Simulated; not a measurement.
# Te (P3_121): G0W0 under other settings

Aim: change settings of a G0W0 run on Te (P3_121) and see what moves.

Calculated with an electronic-structure code; G0W0 on PBE, plane waves, PAW; PAW set soft_1.

This is a report of a sequence of runs, with most program output left out.

### Step 1. The structure

The structure is trigonal, space group P3_121 (No. 152). The conventional cell has a = 4.457 Å, b = 4.457 Å, c = 5.929 Å, α = 90.00°, β = 90.00°, γ = 120.00°. Te has 2 Te at 2.84 Å nearest.

As a file:

```cif
data_structure
_symmetry_space_group_name_H-M 'P3_121'
_symmetry_Int_Tables_number 152
_cell_length_a 4.4572
_cell_length_b 4.4572
_cell_length_c 5.9290
_cell_angle_alpha 90.000
_cell_angle_beta 90.000
_cell_angle_gamma 120.000
_cell_volume 102.01
loop_
_atom_site_label
_atom_site_type_symbol
_atom_site_symmetry_multiplicity
_atom_site_Wyckoff_symbol
_atom_site_fract_x
_atom_site_fract_y
_atom_site_fract_z
_atom_site_occupancy
Te1 Te 3 a 0.26330 0.00000 0.33333 1
```

The cell and positions come from the Crystallography Open Database and are kept as given unless a step says otherwise. Spin-orbit coupling is left out unless a step names it.

### Step 2. The base run: 6×6×2 mesh, 304 empty bands, screening to 120 eV, PAW set soft_1 files

G0W0 replaces the xc potential by the self-energy, built once from these orbitals. Only a window of levels is corrected, while the sums run over the empty bands that the input names. This step takes PAW set soft_1 files.

Input file input.yaml:

```yaml
crystal:
  lattice:
    - [4.4572, 0.0, 0.0]
    - [-2.2286, 3.8600484297, 0.0]
    - [0.0, 0.0, 5.929]
  atoms:
    - { symbol: Te, position: [0.2633, 0.0, 0.3333333333] }
    - { symbol: Te, position: [0.0, 0.2633, 0.6666666667] }
    - { symbol: Te, position: [0.7367, 0.7367, 0.0] }
kpoints:
  mp_grid: { grid: [6, 6, 2] }
hamiltonian:
  xc: pbe
  pseudopotentials: { kind: paw, paw: { folder: soft_1 } }
scf:
  occupations: { method: fixed }
gw:
  n_empty_bands: 304
  ecut_chi: 120
  qp_bands: [v2, c2]
  qp_kpoints: band_edges
  screening: { model: contour_deformation }
```

Run with:

```
> dft run input.yaml --threads 3 --pin off --max-ram 92160MiB --backend cuda --events-out ev --progress --plain --runs-dir out --devices 1 --max-vram 13GiB
```

Wall time 26 s (1 × NVIDIA H100 80GB HBM3 (shared by 6 runs) with 3 threads of AMD EPYC 7R13 (Zen 3), shared host); peak memory 1.4 GiB.

This step gave:

* bands summed: 328
* RPA ε∞ on this mesh (eigenvalues): 53.28, 617.8, 617.8
* plane waves in the screening matrix: 299
* q-points in the mesh: 72
* G0W0 gap on the mesh: 0.4197 eV
* k of the valence top: 0.3333, 0.3333, -0.5
* k of the conduction bottom: 0.3333, 0.3333, -0.5
* starting gap on the mesh: 0.1839 eV
* Z at the valence top: 0.7229
* Z at the conduction bottom: 0.7274
* least direct G0W0 gap on the computed points: 0.4197 eV

The gap on the mesh goes from 0.18 eV to 0.42 eV, a correction of +0.24 eV. Between the two edge states, bare exchange in place of the xc potential would open the gap by 3.67 eV, and correlation takes back 3.44 eV.

### Step 3. Variant: coarser q mesh

input.yaml, as its differences from that of step 2:

```diff
@@ -17,4 +17,4 @@
 gw:
-  n_empty_bands: 304
-  ecut_chi: 120
+  n_empty_bands: 231
+  ecut_chi: 100
   qp_bands: [v2, c2]
@@ -22 +22,2 @@
   screening: { model: contour_deformation }
+  q_mesh: [3, 3, 1]
```

Elapsed: 11 s, on 1 × NVIDIA H100 80GB HBM3 (shared by 6 runs) with 3 threads; peak memory 1.2 GiB.

Against the base:

| setting | base | variant |
| --- | --- | --- |
| empty bands | 304 | 231 |
| screening cutoff (eV) | 120 | 100 |
| q mesh | - | [3, 3, 1] |

| quantity | variant | base |
| --- | --- | --- |
| starting gap on the mesh | 0.184 | 0.184 |
| G0W0 gap on the mesh | 0.410 | 0.420 |
| least direct G0W0 gap on the computed points | 0.410 | 0.420 |
| Z at the valence top | 0.697 | 0.723 |
| Z at the conduction bottom | 0.696 | 0.727 |

### Step 4. Variant: other PAW set

This step: G0W0 on PBE, plane waves, PAW.

input.yaml, as its differences from that of step 3:

```diff
@@ -13,3 +13,3 @@
   xc: pbe
-  pseudopotentials: { kind: paw, paw: { folder: soft_1 } }
+  pseudopotentials: { kind: paw, source: jth }
 scf:
@@ -22,2 +22 @@
   screening: { model: contour_deformation }
-  q_mesh: [3, 3, 1]
```

It took 15 s on 1 × NVIDIA H100 80GB HBM3 (shared by 6 runs) with 3 threads; peak memory 1.3 GiB.

The G0W0 gap on the mesh is 0.427 eV.

Against the base:

| setting | base | variant |
| --- | --- | --- |
| files | PAW set soft_1 | JTH PAW |
| empty bands | 304 | 231 |
| screening cutoff (eV) | 120 | 100 |

| quantity | variant | base |
| --- | --- | --- |
| starting gap on the mesh | 0.176 | 0.184 |
| G0W0 gap on the mesh | 0.427 | 0.420 |
| least direct G0W0 gap on the computed points | 0.427 | 0.420 |
| Z at the valence top | 0.722 | 0.723 |
| Z at the conduction bottom | 0.726 | 0.727 |

### Step 5. Outcome

| Item | Value |
| --- | --- |
| base | 0.42 eV, 26 s |
| coarser q mesh | 0.41 eV, 11 s |
| other PAW set | 0.43 eV, 15 s |

Coarser q mesh: the gap moves by −0.01 eV and the time by a factor of 0.40; such settings are too crude to quote. The variant differs from the base in empty bands, screening cutoff and q mesh together, so the change can't be laid to one of them. Other PAW set: the gap moves by +0.01 eV (the plane-wave cutoff goes from 420 to 540 eV). The variant differs from the base in files, empty bands and screening cutoff together, so the change can't be laid to one of them. All runs here use a coarse mesh and modest cutoffs; they test settings and are not final values. The 6×6×2 mesh is coarse for this cell (its supercell is 12 Å along the shortest edge). The RPA ε∞ on it, from the PBE start, is 53.28 and 617.81; such meshes misread the long-range screening, most where the gap is narrow. With atoms this heavy and so narrow a gap, spin-orbit coupling can invert the bands. These scalar-relativistic gaps are then model values, not to be set against experiment, and a spin-orbit change taken from DFT can't simply be added. On this mesh the RPA ε∞ passes 90, more than nearly any semiconductor shows; a coarse mesh does this where one point with a narrow direct gap carries much weight. The screening is then too strong, and the G0W0 gap should not be taken as the material's.

[Paths, hosts, dates, memory and timing lines, banners, echoed tables and standing remarks are left out of the program output.]

[Logs are printed without paths, hosts, clocks, repeated set-up lines and the standing remarks that a program may print on its own settings, such as how far it seeks lower states.]

[Runs of the session that timed out or met a known fault of the program may be left out.]

[Cells called generated may have been cut or substituted from an entry of the Crystallography Open Database or the Materials Project.]

[Hosts, paths, dates, database ids (printed as entryN), source tags and the programs' standing remarks are cut or masked in the printed files.]
